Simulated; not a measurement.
# Ge3N4 (Fd-3m): G0W0 against the exchange fraction of its start, part 2 of 2

Aim: G0W0 for Ge3N4 (Fd-3m) as the exact-exchange fraction of the start is raised.

G0W0 on a series of starts, plane waves, PAW. Known limits of the many-body steps: not at the basis limit; no spin-orbit coupling.

So far. Step 5 (Start PBE with 35 % exact exchange): Against the run with 4×4×4 mesh, 598 empty bands, screening to 150 eV, PAW set soft_1 files on PBE with 20 % exact exchange, the gap moves by +0.39 eV, while the start moved by +1.28 eV.

In doubt: masses and optical values from hybrid runs of this build are listed as unsure, which bears on the screening that GW takes from such a start.

**6. Start PBE with 40 % exact exchange**

This step: G0W0 on PBE (exact-exchange fraction 0.4), plane waves, PAW; PAW set soft_1.

Input file input.yaml:

```yaml
crystal:
  lattice:
    - [0.0, 4.15455, 4.15455]
    - [4.15455, 0.0, 4.15455]
    - [4.15455, 4.15455, 0.0]
  atoms:
    - { symbol: Ge, position: [0.625, 0.625, 0.625] }
    - { symbol: Ge, position: [0.125, 0.625, 0.625] }
    - { symbol: Ge, position: [0.625, 0.625, 0.125] }
    - { symbol: Ge, position: [0.625, 0.125, 0.625] }
    - { symbol: Ge, position: [0.0, 0.0, 0.0] }
    - { symbol: Ge, position: [0.25, 0.25, 0.25] }
    - { symbol: "N", position: [0.3832, 0.3832, 0.3832] }
    - { symbol: "N", position: [0.3996, 0.8668, 0.8668] }
    - { symbol: "N", position: [0.3832, 0.3832, 0.8504] }
    - { symbol: "N", position: [0.8668, 0.3996, 0.8668] }
    - { symbol: "N", position: [0.8504, 0.3832, 0.3832] }
    - { symbol: "N", position: [0.8668, 0.8668, 0.8668] }
    - { symbol: "N", position: [0.3832, 0.8504, 0.3832] }
    - { symbol: "N", position: [0.8668, 0.8668, 0.3996] }
kpoints:
  mp_grid: { grid: [4, 4, 4] }
hamiltonian:
  xc: { exchange: pbe, correlation: pbe, exx: { coeff: 0.4 } }
  pseudopotentials: { kind: paw, paw: { folder: soft_1 } }
scf:
  occupations: { method: fixed }
gw:
  n_empty_bands: 598
  ecut_chi: 150.0
  qp_bands: [v4, c4]
  qp_kpoints: band_edges
  screening: { model: contour_deformation }
```

Command:

```bash
$ dft run input.yaml --threads 3 --pin off --max-ram 92160MiB --backend cuda --events-out ev --progress --plain --runs-dir out --devices 1 --max-vram 13GiB
```

Numbers of over 12 decimals in the logs are rounded to 6 here.

The log of the run:

```text
GPUs: using 1 of 1 available (devices: 1).
[...]
GPU FFT provider: cuFFT
GPU libraries: cuBLAS 13.8.2, cuFFT 12.4.0, cuSOLVER 12.3.4
Crystal: 14 atoms, lattice volume = 143.417 Å³
Basis set: ecut = 420 eV, 2741 PW (Γ)
Bands: 76, of which v1, the nominal top of the filled ones, is band 62 counted from 1 (61 counted from 0)
Symmetry: 48 space group operations
[...]
k-points: 8 of 64
[...]
0    65     14.8169    -9.9774    -3.7100   -13.3451  0.8632    14.4750    14.4745  root
     0    66     14.8169    -9.9774    -3.7100   -13.3451  0.8632    14.4750    14.4745  root
[...]
7    63     18.4196   -12.1542    -4.4229   -16.2985  0.8374    18.1413    18.1409  root
     7    64     18.4196   -12.1542    -4.4229   -16.2985  0.8374    18.1413    18.1409  root
     7    65     18.9740   -10.8685    -4.4736   -14.9811  0.8396    18.6137    18.6131  root
     7    66     18.9740   -10.8685    -4.4736   -14.9811  0.8396    18.6137    18.6131  root
[key lines of the parts left out:]
Free energy (F): -28849.564725 eV
Fermi energy:    9.613975 eV
```

Wall time 2.3 min (1 × NVIDIA H100 80GB HBM3 (shared by 6 runs) with 3 threads of AMD EPYC 7R13 (Zen 3), shared host); peak memory 2.8 GiB.

Numbers from this step:

* bands summed: 660
* RPA ε∞ on this mesh (eigenvalues): 4.389, 4.389, 4.389
* plane waves in the screening matrix: 609
* G0W0 gap on the mesh: 4.006 eV
* k of the valence top: 0, 0.25, -0.25
* k of the conduction bottom: 0, 0, 0
* starting gap on the mesh: 5.202 eV
* least direct G0W0 gap on the computed points: 4.057 eV

Against the run with 4×4×4 mesh, 598 empty bands, screening to 150 eV, PAW set soft_1 files on PBE with 35 % exact exchange, the gap moves by +0.12 eV, while the start moved by +0.44 eV.

**7. Start PBE with 60 % exact exchange**

This step: G0W0 on PBE (exact-exchange fraction 0.6), plane waves, PAW; PAW set soft_1.

Changes to input.yaml since step 6:

```diff
@@ -23,3 +23,3 @@
 hamiltonian:
-  xc: { exchange: pbe, correlation: pbe, exx: { coeff: 0.4 } }
+  xc: { exchange: pbe, correlation: pbe, exx: { coeff: 0.6 } }
   pseudopotentials: { kind: paw, paw: { folder: soft_1 } }
```

The log of the run:

```text
GPUs: using 1 of 1 available (devices: 1).
[...]
GPU FFT provider: cuFFT
GPU libraries: cuBLAS 13.8.2, cuFFT 12.4.0, cuSOLVER 12.3.4
Crystal: 14 atoms, lattice volume = 143.417 Å³
Basis set: ecut = 420 eV, 2741 PW (Γ)
Bands: 76, of which v1, the nominal top of the filled ones, is band 62 counted from 1 (61 counted from 0)
Symmetry: 48 space group operations
[...]
k-points: 8 of 64
[...]
0    65     15.4469    -9.5889    -3.6004   -12.4391  0.8796    14.6982    14.6967  root
     0    66     15.6121   -13.0646    -3.6888   -16.0557  0.8674    14.9157    14.9144  root
[...]
7    63     19.3617   -11.8020    -4.1980   -15.0765  0.8580    18.4413    18.4382  root
     7    64     19.3617   -11.8020    -4.1980   -15.0765  0.8580    18.4413    18.4382  root
     7    65     19.8628    -8.5211    -4.0938   -11.6725  0.8686    18.9235    18.9203  root
     7    66     19.8628    -8.5211    -4.0938   -11.6725  0.8686    18.9235    18.9203  root
[key lines of the parts left out:]
Free energy (F): -28855.073548 eV
Fermi energy:    8.595967 eV
```

Wall time 2.5 min (1 × NVIDIA H100 80GB HBM3 (shared by 6 runs) with 3 threads); peak memory 2.8 GiB; 3.6 min of CPU time.

This step gave:

| Property | Result |
| --- | --- |
| bands summed | 660 |
| RPA ε∞ on this mesh (eigenvalues) | 3.756, 3.756, 3.756 |
| plane waves in the screening matrix | 609 |
| G0W0 gap on the mesh | 4.481 eV |
| k of the valence top | 0, 0.25, -0.25 |
| k of the conduction bottom | 0, 0, 0 |
| starting gap on the mesh | 6.851 eV |
| least direct G0W0 gap on the computed points | 4.537 eV |

Against the run with 4×4×4 mesh, 598 empty bands, screening to 150 eV, PAW set soft_1 files on PBE with 40 % exact exchange, the gap moves by +0.48 eV, while the start moved by +1.65 eV.

**8. Start Hartree-Fock**

This step: G0W0 on Hartree-Fock, plane waves, PAW; PAW set soft_1.

Changes to input.yaml since step 7:

```diff
@@ -23,3 +23,3 @@
 hamiltonian:
-  xc: { exchange: pbe, correlation: pbe, exx: { coeff: 0.6 } }
+  xc: hf
   pseudopotentials: { kind: paw, paw: { folder: soft_1 } }
```

The log of the run:

```text
GPUs: using 1 of 1 available (devices: 1).
[...]
GPU FFT provider: cuFFT
GPU libraries: cuBLAS 13.8.2, cuFFT 12.4.0, cuSOLVER 12.3.4
Crystal: 14 atoms, lattice volume = 143.417 Å³
Basis set: ecut = 420 eV, 2741 PW (Γ)
Bands: 76, of which v1, the nominal top of the filled ones, is band 62 counted from 1 (61 counted from 0)
Symmetry: 48 space group operations
[...]
k-points: 8 of 64
[...]
0    65     18.4994    -9.0082    -3.2064    -9.0238  0.9049    15.3260    15.3087  root
     0    66     18.9837   -12.3481    -3.3136   -12.3739  0.8947    15.7151    15.6960  root
[...]
7    63     22.8309   -11.2203    -3.6272   -11.2266  0.8900    19.2374    19.2100  root
     7    64     22.8309   -11.2203    -3.6272   -11.2266  0.8900    19.2374    19.2100  root
     7    65     23.1160    -7.8279    -3.5355    -7.8337  0.8971    19.6136    19.5863  root
     7    66     23.1160    -7.8279    -3.5355    -7.8337  0.8971    19.6136    19.5863  root
[key lines of the parts left out:]
Free energy (F): -28555.218330 eV
Fermi energy:    7.952855 eV
```

Run time: 2 min. Hardware: 1 × NVIDIA H100 80GB HBM3 (shared by 6 runs) with 3 threads; peak memory 2.8 GiB.

Numbers from this step:

```
bands summed                                 : 660
RPA ε∞ on this mesh (eigenvalues)            : 2.916, 2.916, 2.916
plane waves in the screening matrix          : 609
G0W0 gap on the mesh                         : 5.213 eV
k of the valence top                         : 0, 0.25, -0.25
k of the conduction bottom                   : 0, 0, 0
starting gap on the mesh                     : 10.55 eV
least direct G0W0 gap on the computed points : 5.278 eV
```

Against the run with 4×4×4 mesh, 598 empty bands, screening to 150 eV, PAW set soft_1 files on PBE with 60 % exact exchange, the gap moves by +0.73 eV, while the start moved by +3.70 eV.

**9. The series**

All with 4×4×4 mesh, 598 empty bands, screening to 150 eV, PAW set soft_1 files. The hybrids mix exact exchange into PBE; the row at zero is PBE, and that at one is Hartree-Fock, without correlation. Times are wall times on 1 × NVIDIA H100 80GB HBM3 (shared by 6 runs) with 3 threads of AMD EPYC 7R13 (Zen 3), shared host, good to a factor of about two.

```
exact-exchange fraction  starting gap (eV)  G0W0 gap (eV)  shift (eV)  mean RPA ε∞     time
                      0               1.89           2.94       +1.05         7.04     84 s
                    0.1               2.67           3.22       +0.55         6.06  2.8 min
                    0.2               3.48           3.49       +0.01         5.35  3.2 min
                   0.35               4.76           3.88       −0.88         4.59  2.6 min
                    0.4               5.20           4.01       −1.20         4.39  2.3 min
                    0.6               6.85           4.48       −2.37         3.76  2.5 min
                      1              10.55           5.21       −5.33         2.92    2 min
```

How the two edges are built up, in eV (the quasiparticle level is the starting level plus Σx plus Σc less Vxc):

```
         run               edge  start      Σx     Σc     Vxc     Z     QP
         PBE        valence top  11.53  -22.29   2.95  -18.90  0.77  11.09
         PBE  conduction bottom  13.67  -10.89  -3.87  -15.13  0.82  14.03
Hartree-Fock        valence top   7.95  -22.46   2.16  -22.45  0.88  10.10
Hartree-Fock  conduction bottom  18.50   -9.01  -3.21   -9.02  0.90  15.31
```

For a hybrid start, Vxc holds its share of exact exchange. Where G0W0 reorders the edges (PBE), the two states listed lie further apart at the start than the starting gap.

**10. Summary of results**

```json
{
  "PBE": "start 1.89 eV, G0W0 2.94 eV",
  "PBE with 10 % exact exchange": "start 2.67 eV, G0W0 3.22 eV",
  "PBE with 20 % exact exchange": "start 3.48 eV, G0W0 3.49 eV",
  "PBE with 35 % exact exchange": "start 4.76 eV, G0W0 3.88 eV",
  "PBE with 40 % exact exchange": "start 5.20 eV, G0W0 4.01 eV",
  "PBE with 60 % exact exchange": "start 6.85 eV, G0W0 4.48 eV",
  "Hartree-Fock": "start 10.55 eV, G0W0 5.21 eV",
  "known limits": "not at the basis limit; no spin-orbit coupling"
}
```

What this shows: From 0 to 1 the starting gap changes by +8.66 eV and the G0W0 gap by +2.28 eV, while the mean ε∞ goes from 7.04 to 2.92. At 0.2 the correction is only +0.01 eV: that start nearly reproduces itself. Bands and cutoff are finite, so the gap is not at the basis limit. The miss can reach some tenths of an eV and take either sign; the mesh is an error of its own. The program warns that the mesh is coarse for exact exchange, which bears on the hybrid start's gap. The many-body steps are scalar-relativistic: spin-orbit coupling is not in them.

[Paths, hosts, dates, memory and timing lines, banners, echoed tables and standing remarks are left out of the program output.]

[Logs are printed without paths, hosts, clocks, repeated set-up lines and the standing remarks that a program may print on its own settings, such as how far it seeks lower states.]

[Runs of the session that timed out or met a known fault of the program may be left out.]

[Cells called generated may have been cut or substituted from an entry of the Crystallography Open Database or the Materials Project.]

[Hosts, paths, dates, database ids (printed as entryN), source tags and the programs' standing remarks are cut or masked in the printed files.]
